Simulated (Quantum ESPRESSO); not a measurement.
# BP (F-43m): what a setting does to the phonons, part 3 of 4

Aim: how the phonons of BP (F-43m) move with one setting, and at what cost.

Quantum ESPRESSO 7.5; DFT LDA, scalar-relativistic, plane waves, PseudoDojo norm-conserving pseudopotentials.

So far. Step 6 (Zone-centre analysis): The rule moves no optical mode by more than 0.1 cm⁻¹. Step 7 (The LO-TO splitting (1 0 0)): The field moves one mode, from 821 to 829 cm⁻¹; the others stay. The relaxed cell has a = 4.487 Å (conventional setting).

## Step 11: Linear response at Γ, k mesh 6×6×6

It starts from a fresh copy of the ground state of step 10.

File ph.in:

```
phonons
&INPUTPH
  prefix = 'x'
  outdir = './tmp'
  fildyn = 's.dyn'
  tr2_ph = 1.0d-18
  epsil  = .true.
/
0.000000000000 0.000000000000 0.000000000000
```

Command:

```bash
OMP_NUM_THREADS=1 mpirun -n 8 ph.x -nk 8 -in ph.in > ph.out
```

The log of the run:

```text
[banners, grids, parts of the stress and lines that vanish by symmetry left out]
[banner, memory and clock lines left out]
Program PHONON v.7.5

[...]
Exchange-correlation= PW
                           (   1   4   0   0   0   0   0)
[...]
kinetic-energy cut-off    =      84.0000  Ry
     charge density cut-off    =     336.0000  Ry
     convergence threshold     =      1.0E-18
[...]
Exchange-correlation= PW
                           (   1   4   0   0   0   0   0)
[...]
q = (   0.0000000   0.0000000   0.0000000 )
     25 Sym.Ops. (with q -> -q+G )
     G cutoff =  611.9419  (  15905 G-vectors)     FFT grid: ( 36, 36, 36)
     number of k points=    16
[...]
Mode symmetry, T_d (-43m)  point group:
[...]
Dielectric constant
[...]
End of electric fields calculation
          Dielectric constant in cartesian axis
          (      10.344287759       0.000000000       0.000000000 )
[...]
Ey  (        0.00000       -0.79492        0.00000 )
      Ez  (       -0.00000        0.00000       -0.79492 )
           atom    2  P     Mean Z*:        0.46599
      Ex  (        0.46599        0.00000        0.00000 )
      Ey  (        0.00000        0.46599       -0.00000 )
      Ez  (        0.00000       -0.00000        0.46599 )
          Effective charges Sum: Mean:       -0.32893
[...]
Effective charges (d Force / dE) in cartesian axis with asr applied:
           atom    1  B     Mean Z*:       -0.63046
[...]
atom    2  P     Mean Z*:        0.63046
[...]
q = (    0.000000000   0.000000000   0.000000000 )
[...]
freq (    1) =      -0.013404 [THz] =      -0.447096 [cm-1]
     freq (    2) =      -0.013404 [THz] =      -0.447096 [cm-1]
     freq (    3) =      -0.013404 [THz] =      -0.447096 [cm-1]
     freq (    4) =      24.681155 [THz] =     823.274723 [cm-1]
     freq (    5) =      24.681155 [THz] =     823.274723 [cm-1]
     freq (    6) =      24.681155 [THz] =     823.274723 [cm-1]
[...]
Mode symmetry, T_d (-43m)  point group:
     freq (   1-   3) =         -0.4  [cm-1]   --> T_2  G_15 P_4   I+R
     freq (   4-   6) =        823.3  [cm-1]   --> T_2  G_15 P_4   I+R
```

The job ended after 7.1 s (8 MPI ranks of Arm Neoverse V2, shared host).

## Step 12: Self-consistent run for the response, k mesh 8×8×8

File scf.in:

```
&CONTROL
  calculation = 'scf'
  prefix      = 'x'
  outdir      = './tmp'
  pseudo_dir  = './pseudo'
  tprnfor     = .true.
  tstress     = .true.
/
&SYSTEM
  ibrav       = 2
  celldm(1)   = 8.47940402
  nat         = 2
  ntyp        = 2
  ecutwfc     = 84.0
  occupations = 'fixed'
  nbnd        = 6
/
&ELECTRONS
  conv_thr         = 1.0d-12
  mixing_beta      = 0.7
  electron_maxstep = 100
/
ATOMIC_SPECIES
 B      10.8100  B.upf
 P      30.9738  P.upf
ATOMIC_POSITIONS crystal
 B      0.000000000   0.000000000   0.000000000
 P      0.250000000   0.250000000   0.250000000
K_POINTS automatic
 8 8 8 0 0 0
```

Command:

```bash
OMP_NUM_THREADS=1 mpirun -n 8 pw.x -nk 8 -in scf.in > scf.out
```

The log of the run:

```text
[banners, grids, parts of the stress and lines that vanish by symmetry left out]
[banner, memory and clock lines left out]
Program PWSCF v.7.5

[...]
kinetic-energy cutoff     =      84.0000  Ry
     charge density cutoff     =     336.0000  Ry
     scf convergence threshold =      1.0E-12
[...]
Exchange-correlation= SLA  PW   NOGX NOGC
                           (   1   4   0   0   0   0   0)
[...]
24 Sym. Ops. (no inversion) found
[...]
number of k points=    29
[...]
End of self-consistent calculation
[...]
highest occupied, lowest unoccupied level (ev):     9.4842   10.6805
!    total energy              =     -19.89197567 Ry
[...]
convergence has been achieved in  11 iterations
[...]
atom    1 type  1   force =    -0.00000000   -0.00000000    0.00000000
     atom    2 type  2   force =     0.00000000    0.00000000   -0.00000000
     Total force =     0.000000     Total SCF correction =     0.000000
[...]
total   stress  (Ry/bohr**3)                   (kbar)     P=        0.09
[...]
XML data file, charge density, pseudopotentials, collected wavefunctions
```

Wall time 1.7 s (8 MPI ranks).

## Step 13: Zone-centre response, k mesh 8×8×8

It starts from a fresh copy of the ground state of step 12.

ph.in is that of step 11.

Command:

```bash
OMP_NUM_THREADS=1 mpirun -n 8 ph.x -nk 8 -in ph.in > ph.out
```

The log of the run:

```text
[banners, grids, parts of the stress and lines that vanish by symmetry left out]
[banner, memory and clock lines left out]
Program PHONON v.7.5

[...]
Exchange-correlation= PW
                           (   1   4   0   0   0   0   0)
[...]
kinetic-energy cut-off    =      84.0000  Ry
     charge density cut-off    =     336.0000  Ry
     convergence threshold     =      1.0E-18
[...]
Exchange-correlation= PW
                           (   1   4   0   0   0   0   0)
[...]
q = (   0.0000000   0.0000000   0.0000000 )
     25 Sym.Ops. (with q -> -q+G )
     G cutoff =  611.9419  (  15905 G-vectors)     FFT grid: ( 36, 36, 36)
     number of k points=    29
[...]
Mode symmetry, T_d (-43m)  point group:
[...]
Dielectric constant
[...]
End of electric fields calculation
          Dielectric constant in cartesian axis
          (       9.460444148       0.000000000       0.000000000 )
[...]
Ey  (        0.00000       -0.67715        0.00000 )
      Ez  (       -0.00000        0.00000       -0.67715 )
           atom    2  P     Mean Z*:        0.60405
      Ex  (        0.60405        0.00000        0.00000 )
      Ey  (        0.00000        0.60405        0.00000 )
      Ez  (        0.00000       -0.00000        0.60405 )
          Effective charges Sum: Mean:       -0.07310
[...]
Effective charges (d Force / dE) in cartesian axis with asr applied:
           atom    1  B     Mean Z*:       -0.64060
[...]
atom    2  P     Mean Z*:        0.64060
[...]
q = (    0.000000000   0.000000000   0.000000000 )
[...]
freq (    1) =      -0.015275 [THz] =      -0.509532 [cm-1]
     freq (    2) =      -0.015275 [THz] =      -0.509532 [cm-1]
     freq (    3) =      -0.015275 [THz] =      -0.509532 [cm-1]
     freq (    4) =      24.626680 [THz] =     821.457623 [cm-1]
     freq (    5) =      24.626680 [THz] =     821.457623 [cm-1]
     freq (    6) =      24.626680 [THz] =     821.457623 [cm-1]
[...]
Mode symmetry, T_d (-43m)  point group:
     freq (   1-   3) =         -0.5  [cm-1]   --> T_2  G_15 P_4   I+R
     freq (   4-   6) =        821.5  [cm-1]   --> T_2  G_15 P_4   I+R
```

Run time: 12 s. Hardware: 8 MPI ranks.

## Step 14: Ground state, k mesh 10×10×10

Changes to scf.in since step 12:

```diff
@@ -29,2 +29,2 @@
 K_POINTS automatic
- 8 8 8 0 0 0
+ 10 10 10 0 0 0
```

Command:

```bash
OMP_NUM_THREADS=1 mpirun -n 8 pw.x -nk 8 -in scf.in > scf.out
```

The log of the run:

```text
[banners, grids, parts of the stress and lines that vanish by symmetry left out]
[banner, memory and clock lines left out]
Program PWSCF v.7.5

[...]
kinetic-energy cutoff     =      84.0000  Ry
     charge density cutoff     =     336.0000  Ry
     scf convergence threshold =      1.0E-12
[...]
Exchange-correlation= SLA  PW   NOGX NOGC
                           (   1   4   0   0   0   0   0)
[...]
24 Sym. Ops. (no inversion) found
[...]
number of k points=    47
[...]
End of self-consistent calculation
[...]
highest occupied, lowest unoccupied level (ev):     9.4833   10.6465
!    total energy              =     -19.89212048 Ry
[...]
convergence has been achieved in  10 iterations
[...]
atom    1 type  1   force =     0.00000000    0.00000000   -0.00000000
     atom    2 type  2   force =     0.00000000    0.00000000    0.00000000
     Total force =     0.000000     Total SCF correction =     0.000000
[...]
total   stress  (Ry/bohr**3)                   (kbar)     P=       -0.07
[...]
XML data file, charge density, pseudopotentials, collected wavefunctions
```

Wall time 2 s (8 MPI ranks); 16 s of CPU time.

## Step 15: Zone-centre response, k mesh 10×10×10

It starts from a fresh copy of the ground state of step 14.

ph.in is that of step 13.

Command:

```bash
OMP_NUM_THREADS=1 mpirun -n 8 ph.x -nk 8 -in ph.in > ph.out
```

The log of the run:

```text
[banners, grids, parts of the stress and lines that vanish by symmetry left out]
[banner, memory and clock lines left out]
Program PHONON v.7.5

[...]
Exchange-correlation= PW
                           (   1   4   0   0   0   0   0)
[...]
kinetic-energy cut-off    =      84.0000  Ry
     charge density cut-off    =     336.0000  Ry
     convergence threshold     =      1.0E-18
[...]
Exchange-correlation= PW
                           (   1   4   0   0   0   0   0)
[...]
q = (   0.0000000   0.0000000   0.0000000 )
     25 Sym.Ops. (with q -> -q+G )
     G cutoff =  611.9419  (  15905 G-vectors)     FFT grid: ( 36, 36, 36)
     number of k points=    47
[...]
Mode symmetry, T_d (-43m)  point group:
[...]
Dielectric constant
[...]
End of electric fields calculation
          Dielectric constant in cartesian axis
          (       9.222211765      -0.000000000       0.000000000 )
[...]
Ey  (       -0.00000       -0.65099        0.00000 )
      Ez  (       -0.00000        0.00000       -0.65099 )
           atom    2  P     Mean Z*:        0.63470
      Ex  (        0.63470        0.00000        0.00000 )
      Ey  (        0.00000        0.63470       -0.00000 )
      Ez  (        0.00000        0.00000        0.63470 )
          Effective charges Sum: Mean:       -0.01629
[...]
Effective charges (d Force / dE) in cartesian axis with asr applied:
           atom    1  B     Mean Z*:       -0.64285
[...]
atom    2  P     Mean Z*:        0.64285
[...]
q = (    0.000000000   0.000000000   0.000000000 )
[...]
freq (    1) =      -0.027199 [THz] =      -0.907276 [cm-1]
     freq (    2) =      -0.027199 [THz] =      -0.907276 [cm-1]
     freq (    3) =      -0.027199 [THz] =      -0.907276 [cm-1]
     freq (    4) =      24.618957 [THz] =     821.200012 [cm-1]
     freq (    5) =      24.618957 [THz] =     821.200012 [cm-1]
     freq (    6) =      24.618957 [THz] =     821.200012 [cm-1]
[...]
Mode symmetry, T_d (-43m)  point group:
     freq (   1-   3) =         -0.9  [cm-1]   --> T_2  G_15 P_4   I+R
     freq (   4-   6) =        821.2  [cm-1]   --> T_2  G_15 P_4   I+R
```

Elapsed: 17 s, on 8 MPI ranks.

## Step 16: Zone-centre response, k mesh 12×12×12

It starts from a fresh copy of the ground state of step 4.

ph.in is that of step 15.

The log of the run:

```text
[banners, grids, parts of the stress and lines that vanish by symmetry left out]
[banner, memory and clock lines left out]
Program PHONON v.7.5

[...]
Exchange-correlation= PW
                           (   1   4   0   0   0   0   0)
[...]
kinetic-energy cut-off    =      84.0000  Ry
     charge density cut-off    =     336.0000  Ry
     convergence threshold     =      1.0E-18
[...]
Exchange-correlation= PW
                           (   1   4   0   0   0   0   0)
[...]
q = (   0.0000000   0.0000000   0.0000000 )
     25 Sym.Ops. (with q -> -q+G )
     G cutoff =  611.9419  (  15905 G-vectors)     FFT grid: ( 36, 36, 36)
     number of k points=    72
[...]
Mode symmetry, T_d (-43m)  point group:
[...]
Dielectric constant
[...]
End of electric fields calculation
          Dielectric constant in cartesian axis
          (       9.159297009       0.000000000       0.000000000 )
[...]
Ey  (        0.00000       -0.64515       -0.00000 )
      Ez  (       -0.00000       -0.00000       -0.64515 )
           atom    2  P     Mean Z*:        0.64151
      Ex  (        0.64151        0.00000        0.00000 )
      Ey  (        0.00000        0.64151       -0.00000 )
      Ez  (        0.00000       -0.00000        0.64151 )
          Effective charges Sum: Mean:       -0.00364
[...]
Effective charges (d Force / dE) in cartesian axis with asr applied:
           atom    1  B     Mean Z*:       -0.64333
[...]
atom    2  P     Mean Z*:        0.64333
[...]
q = (    0.000000000   0.000000000   0.000000000 )
[...]
freq (    1) =      -0.014187 [THz] =      -0.473226 [cm-1]
     freq (    2) =      -0.014187 [THz] =      -0.473226 [cm-1]
     freq (    3) =      -0.014187 [THz] =      -0.473226 [cm-1]
     freq (    4) =      24.617866 [THz] =     821.163621 [cm-1]
     freq (    5) =      24.617866 [THz] =     821.163621 [cm-1]
     freq (    6) =      24.617866 [THz] =     821.163621 [cm-1]
[...]
Mode symmetry, T_d (-43m)  point group:
     freq (   1-   3) =         -0.5  [cm-1]   --> T_2  G_15 P_4   I+R
     freq (   4-   6) =        821.2  [cm-1]   --> T_2  G_15 P_4   I+R
```

It took 25 s on 8 MPI ranks; 3.2 min of CPU time.

The highest optical mode without the LO-TO term lies at 821.2 cm⁻¹, -0.0 from the run before.

## Step 17: Self-consistent run for the response, k mesh 14×14×14

Changes to scf.in since step 14:

```diff
@@ -29,2 +29,2 @@
 K_POINTS automatic
- 10 10 10 0 0 0
+ 14 14 14 0 0 0
```

Command:

```bash
OMP_NUM_THREADS=1 mpirun -n 8 pw.x -nk 8 -in scf.in > scf.out
```

The log of the run:

```text
[banners, grids, parts of the stress and lines that vanish by symmetry left out]
[banner, memory and clock lines left out]
Program PWSCF v.7.5

[...]
kinetic-energy cutoff     =      84.0000  Ry
     charge density cutoff     =     336.0000  Ry
     scf convergence threshold =      1.0E-12
[...]
Exchange-correlation= SLA  PW   NOGX NOGC
                           (   1   4   0   0   0   0   0)
[...]
24 Sym. Ops. (no inversion) found
[...]
number of k points=   104
[...]
End of self-consistent calculation
[...]
highest occupied, lowest unoccupied level (ev):     9.4831   10.6442
!    total energy              =     -19.89214402 Ry
[...]
convergence has been achieved in  10 iterations
[...]
atom    1 type  1   force =    -0.00000000    0.00000000   -0.00000000
     atom    2 type  2   force =    -0.00000000   -0.00000000   -0.00000000
     Total force =     0.000000     Total SCF correction =     0.000000
[...]
total   stress  (Ry/bohr**3)                   (kbar)     P=       -0.11
[...]
XML data file, charge density, pseudopotentials, collected wavefunctions
```

Wall time 3.5 s (8 MPI ranks).

## Step 18: Zone-centre response, k mesh 14×14×14

It starts from a fresh copy of the ground state of step 17.

ph.in is that of step 16.

Command:

```bash
OMP_NUM_THREADS=1 mpirun -n 8 ph.x -nk 8 -in ph.in > ph.out
```

The log of the run:

```text
[banners, grids, parts of the stress and lines that vanish by symmetry left out]
[banner, memory and clock lines left out]
Program PHONON v.7.5

[...]
Exchange-correlation= PW
                           (   1   4   0   0   0   0   0)
[...]
kinetic-energy cut-off    =      84.0000  Ry
     charge density cut-off    =     336.0000  Ry
     convergence threshold     =      1.0E-18
[...]
Exchange-correlation= PW
                           (   1   4   0   0   0   0   0)
[...]
q = (   0.0000000   0.0000000   0.0000000 )
     25 Sym.Ops. (with q -> -q+G )
     G cutoff =  611.9419  (  15905 G-vectors)     FFT grid: ( 36, 36, 36)
     number of k points=   104
[...]
Mode symmetry, T_d (-43m)  point group:
[...]
Dielectric constant
[...]
End of electric fields calculation
          Dielectric constant in cartesian axis
          (       9.142950115      -0.000000000      -0.000000000 )
[...]
Ey  (       -0.00000       -0.64384       -0.00000 )
      Ez  (       -0.00000       -0.00000       -0.64384 )
           atom    2  P     Mean Z*:        0.64302
      Ex  (        0.64302        0.00000       -0.00000 )
      Ey  (        0.00000        0.64302        0.00000 )
      Ez  (        0.00000        0.00000        0.64302 )
          Effective charges Sum: Mean:       -0.00082
[...]
Effective charges (d Force / dE) in cartesian axis with asr applied:
           atom    1  B     Mean Z*:       -0.64343
[...]
atom    2  P     Mean Z*:        0.64343
[...]
q = (    0.000000000   0.000000000   0.000000000 )
[...]
freq (    1) =      -0.020761 [THz] =      -0.692507 [cm-1]
     freq (    2) =      -0.020761 [THz] =      -0.692507 [cm-1]
     freq (    3) =      -0.020761 [THz] =      -0.692507 [cm-1]
     freq (    4) =      24.617660 [THz] =     821.156745 [cm-1]
     freq (    5) =      24.617660 [THz] =     821.156745 [cm-1]
     freq (    6) =      24.617660 [THz] =     821.156745 [cm-1]
[...]
Mode symmetry, T_d (-43m)  point group:
     freq (   1-   3) =         -0.7  [cm-1]   --> T_2  G_15 P_4   I+R
     freq (   4-   6) =        821.2  [cm-1]   --> T_2  G_15 P_4   I+R
```

Wall time 34 s (8 MPI ranks); 4.6 min of CPU time.

The highest optical mode without the LO-TO term lies at 821.2 cm⁻¹, +0.0 from the run before.

(Continued in part 4 of 4.)

[Host names and launcher messages were left out of these logs when they were recorded.]

[Logs are printed without paths, hosts, clocks, repeated set-up lines and the standing remarks that a program may print on its own settings, such as how far it seeks lower states.]

[Hosts, paths, dates, database ids (printed as entryN), source tags and the programs' standing remarks are cut or masked in the printed files.]
